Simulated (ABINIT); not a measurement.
# GaS (P6_3/mmc): G0W0 in ABINIT against the bands in the self-energy, part 2 of 2

Aim: move the bands in the self-energy of a G0W0 run on GaS (P6_3/mmc) over a wide range.

ABINIT 10.8.3; PBE and many-body steps on it, plane waves. Known limits of the many-body steps: not at the basis limit; exchange with frozen shells missing; no spin-orbit coupling; coarse k mesh.

So far. Step 2 (Screening, 3×3×1 mesh, 429 bands, screening to 176.9 eV): Local fields lower ε∞ by 13 %. On a Γ-centred mesh this coarse the value itself is usually too large, while a short band sum pulls it down.

## (6) 137 bands

Level of this step: G0W0 on PBE, plane waves, norm-conserving pseudopotentials (ABINIT).

The self-energy is evaluated for the states that the input lists, and the levels follow from it, in one-shot runs by the linearised quasiparticle equation.

run.abi reads:

```
acell 3*1.0 Angstrom
rprim 
  3.585000000019 -0.000000000004 0.000000000000
  -1.792500000006 3.104701072586 0.000000000000
  0.000000000000 0.000000000000 15.500000000000
ntypat 2
znucl 31 16
natom 8
typat 1 1 1 1 2 2 2 2
xred 
  0.333333333333 0.666666666667 0.170000000000
  0.666666666667 0.333333333333 0.670000000000
  0.333333333333 0.666666666667 0.330000000000
  0.666666666667 0.333333333333 0.830000000000
  0.333333333333 0.666666666667 0.600000000000
  0.666666666667 0.333333333333 0.100000000000
  0.333333333333 0.666666666667 0.900000000000
  0.666666666667 0.333333333333 0.400000000000
pp_dirpath "pseudos"
pseudos "Ga.upf, S.upf"
ecut 36
ngkpt 3 3 1
nshiftk 1
shiftk 0 0 0
kptopt 1
chksymbreak 0
istwfk *1
occopt 1
irdwfk 1
optdriver 4
nband 137
gwcalctyp 0
ecutsigx 36
symsigma 1
nkptgw 1
kptgw 
  0.0000000000 0.0000000000 0.0000000000
bdgw 
  36 40
ecuteps 6.5
irdscr 1
ppmodel 1
indata_prefix "in"
outdata_prefix "out"
tmpdata_prefix "tmp"
```

The run is started by

```console
$ OMP_NUM_THREADS=1 mpirun -n 8 abinit run.abi > log
```

What it wrote:

```text
.Version 10.8.3 of ABINIT. v10.8.2 released Aug 2026.

 Symmetries : space group P6_3/m m c (#194); Bravais hP (primitive hexag.)
[... echo of the input left out ...]
== DATASET  1 ==================================================================
-   mpi_nproc: 8, omp_nthreads: 1 (-1 if OMP is not activated)

--- !DatasetInfo
iteration_state: {dtset: 1, }
dimensions: {natom: 8, nkpt: 3, mband: 137, nsppol: 1, nspinor: 1, nspden: 1, mpw: 12039, }
cutoff_energies: {ecut:  36.0, pawecutdg:  -1.0, }
[...]
38   3.710 -13.127 -15.447   1.834   0.784  -0.275 -13.508  -0.381   3.328
       39   5.361 -12.227  -7.850  -3.740   0.797  -0.255 -11.719   0.507   5.868
       40   6.061 -12.630  -8.049  -3.794   0.792  -0.263 -12.007   0.624   6.685

== END DATASET(S) ==============================================================
================================================================================

 -outvars: echo values of variables after computation  --------
           etotal      0.0000000000E+00
            nband         137
             nkpt           3
          spgroup         194
 [... the other variables as echoed above ...]

 Calculation completed.
```

Wall time 26 s (8 MPI ranks of AMD EPYC 7R43, shared host); peak memory 3 GiB; 3.4 min of CPU time.

This step gave:

```
G0W0 gap on the points computed              : 2.540 eV
starting gap on the mesh                     : 1.651 eV
k of the valence top                         : 0, 0, 0
k of the conduction bottom                   : 0, 0, 0
least direct G0W0 gap on the computed points : 2.540 eV
```

The gap on the mesh goes from 1.65 eV to 2.54 eV, a correction of +0.89 eV.

## (7) 267 bands

Edit run.abi of step 6 so:

```diff
@@ -30,3 +30,3 @@
 optdriver 4
-nband 137
+nband 267
 gwcalctyp 0
```

What it wrote:

```text
.Version 10.8.3 of ABINIT. v10.8.2 released Aug 2026.

 Symmetries : space group P6_3/m m c (#194); Bravais hP (primitive hexag.)
[... echo of the input left out ...]
== DATASET  1 ==================================================================
-   mpi_nproc: 8, omp_nthreads: 1 (-1 if OMP is not activated)

--- !DatasetInfo
iteration_state: {dtset: 1, }
dimensions: {natom: 8, nkpt: 3, mband: 267, nsppol: 1, nspinor: 1, nspden: 1, mpw: 12039, }
cutoff_energies: {ecut:  36.0, pawecutdg:  -1.0, }
[...]
38   3.710 -13.127 -15.447   1.459   0.781  -0.280 -13.799  -0.672   3.038
       39   5.361 -12.227  -7.850  -4.119   0.793  -0.261 -12.022   0.205   5.566
       40   6.061 -12.630  -8.049  -4.196   0.788  -0.268 -12.327   0.304   6.365

== END DATASET(S) ==============================================================
================================================================================

 -outvars: echo values of variables after computation  --------
           etotal      0.0000000000E+00
            nband         267
             nkpt           3
          spgroup         194
 [... the other variables as echoed above ...]

 Calculation completed.
```

Wall time 37 s (8 MPI ranks); peak memory 3.4 GiB.

Numbers from this step:

* G0W0 gap on the points computed: 2.528 eV
* starting gap on the mesh: 1.651 eV
* k of the valence top: 0, 0, 0
* k of the conduction bottom: 0, 0, 0
* least direct G0W0 gap on the computed points: 2.528 eV

Against the run before, the gap moves by −0.012 eV.

## (8) 429 bands

Edit run.abi of step 7 so:

```diff
@@ -30,3 +30,3 @@
 optdriver 4
-nband 267
+nband 429
 gwcalctyp 0
```

What it wrote:

```text
.Version 10.8.3 of ABINIT. v10.8.2 released Aug 2026.

 Symmetries : space group P6_3/m m c (#194); Bravais hP (primitive hexag.)
[... echo of the input left out ...]
== DATASET  1 ==================================================================
-   mpi_nproc: 8, omp_nthreads: 1 (-1 if OMP is not activated)

--- !DatasetInfo
iteration_state: {dtset: 1, }
dimensions: {natom: 8, nkpt: 3, mband: 429, nsppol: 1, nspinor: 1, nspden: 1, mpw: 12039, }
cutoff_energies: {ecut:  36.0, pawecutdg:  -1.0, }
[...]
38   3.710 -13.127 -15.447   1.320   0.780  -0.282 -13.907  -0.780   2.930
       39   5.361 -12.227  -7.850  -4.250   0.792  -0.262 -12.126   0.101   5.462
       40   6.061 -12.630  -8.049  -4.340   0.788  -0.270 -12.441   0.190   6.251

== END DATASET(S) ==============================================================
================================================================================

 -outvars: echo values of variables after computation  --------
           etotal      0.0000000000E+00
            nband         429
             nkpt           3
          spgroup         194
 [... the other variables as echoed above ...]

 Calculation completed.
```

Elapsed: 55 s, on 8 MPI ranks; peak memory 4 GiB; 7.2 min of CPU time.

This step gave:

* G0W0 gap on the points computed: 2.532 eV
* starting gap on the mesh: 1.651 eV
* k of the valence top: 0, 0, 0
* k of the conduction bottom: 0, 0, 0
* least direct G0W0 gap on the computed points: 2.532 eV

Against the run before, the gap moves by +0.004 eV.

## (9) The runs together

Times are wall times on 8 MPI ranks of AMD EPYC 7R43, shared host, good to a factor of about two. A run's time includes the screening step that it read.

| run | mesh | bands | screening cutoff (eV) | DFT gap (eV) | gap on the mesh (eV) | direct (eV) | ε∞ used | time |
| --- | --- | --- | --- | --- | --- | --- | --- | --- |
| 46 bands | 3×3×1 | 46 | 176.9 | 1.651 | 2.779 | 2.779 | 9.69 | 4 min |
| 50 bands | 3×3×1 | 50 | 176.9 | 1.651 | 2.699 | 2.699 | 9.69 | 4 min |
| 73 bands | 3×3×1 | 73 | 176.9 | 1.651 | 2.568 | 2.568 | 9.69 | 4.1 min |
| 137 bands | 3×3×1 | 137 | 176.9 | 1.651 | 2.540 | 2.540 | 9.69 | 4.2 min |
| 267 bands | 3×3×1 | 267 | 176.9 | 1.651 | 2.528 | 2.528 | 9.69 | 4.4 min |
| 429 bands | 3×3×1 | 429 | 176.9 | 1.651 | 2.532 | 2.532 | 9.69 | 4.7 min |

## (10) Outcome

* 46 bands: 2.779 eV
* 50 bands: 2.699 eV
* 73 bands: 2.568 eV
* 137 bands: 2.540 eV
* 267 bands: 2.528 eV
* 429 bands: 2.532 eV
* known limits: not at the basis limit; exchange with frozen shells missing; no spin-orbit coupling; coarse k mesh

In words: The setting moved: bands in the self-energy. From 46 bands to 429 bands the gap moves by −0.25 eV. It holds to 0.03 eV from 137 bands on. Bands and screening cutoff are coupled, so a series along one setting does not show full convergence. Bands and cutoff are finite, so the gap is not at the basis limit. The miss can reach some tenths of an eV and take either sign; the mesh is an error of its own. In the G0W0 runs levels were corrected at 1 k point alone, so a gap called «on the mesh» is the least over those, and an edge elsewhere would be missed. The 3×3×1 mesh is coarse for this cell, which bears on the long-range parts of exchange and screening. The norm-conserving file of at least one element keeps a d shell over frozen s and p shells of the same row. Exchange with those shells is missing from the self-energy, an error of 0.3 to 0.9 eV in cases checked, whose sign depends on which edge lies on those atoms. The many-body steps are scalar-relativistic: spin-orbit coupling is not in them.

[Paths, hosts, dates, memory and timing lines, banners, echoed tables and standing remarks are left out of the program output.]

[Logs are printed without paths, hosts, clocks, repeated set-up lines and the standing remarks that a program may print on its own settings, such as how far it seeks lower states.]

[Runs of the session that timed out or met a known fault of the program may be left out.]

[Hosts, paths, dates, database ids (printed as entryN), source tags and the programs' standing remarks are cut or masked in the printed files.]

[G0W0 gaps are taken among the corrected bands and points alone; a level outside them can change the order at an edge.]

[Where the unnamed code stands beside ABINIT at settings called matched, ABINIT's density can come from a denser mesh and the files from another edition; pairs whose starting gaps differed by over 0.03 eV were left out, so agreement reads better than it is.]
